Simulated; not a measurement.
Computed results, one entry a study.

## F_i (6-fold void) in NaAsF6 from one Python script

The cell holds 65 atoms: 8 Na, 8 As and 49 F. Its edges and angles: a = 11.316 Å, b = 11.316 Å, c = 11.316 Å, α = 56.8°, β = 56.8°, γ = 56.8°. It derives from NaAsF6 (space group R-3). Nearest the centre at fractional (0.166, 0.166, 0.166): F65 at 0.00 Å, F7 at 2.16 Å, F6 at 2.16 Å, F8 at 2.16 Å, F13 at 2.34 Å, F19 at 2.34 Å, F36 at 2.34 Å, Na1 at 2.39 Å.

```
method            : plane-wave PAW DFT, PBEsol; Python script: charge states of a defect supercell, host, and levels with image-charge correction and alignment
program           : unnamed code
settings          : 1x1x1 shifted 0.25 0.25 0.25 k-mesh, twin task dl-79fe92bd79e36817
cost              : 1 run, 42 min in all on 4 threads of Arm Neoverse V2, shared host (the runs of this entry)
notes             : The program calls the alignment of potentials doubtful for this cell, and part of the corrections rests on it. Only the listed charges were run, so further levels can’t show. Limits: one k-point off the zone centre stands for the whole zone; PBEsol makes the gap too small and tends to spread out bound carriers; where a gas molecule sets a chemical potential or the host’s formation energy, its binding is uncorrected.
gap of the host   : 5.56 eV
level (plus 1/0)  : 0.33 eV from the valence top
level (0/minus 1) : 2.49 eV from the valence top
```

Between neighbouring charges the script places (+1/0) at 0.33 and (0/−1) at 2.49 eV above the valence top, in a gap of 5.56 eV. The image-charge corrections reach 0.55 eV. It also warns that far atoms have moved.

[Logs are printed without paths, hosts, clocks, repeated set-up lines and the standing remarks that a program may print on its own settings, such as how far it seeks lower states.]

[Hosts, paths, dates, database ids (printed as entryN), source tags and the programs' standing remarks are cut or masked in the printed files.]
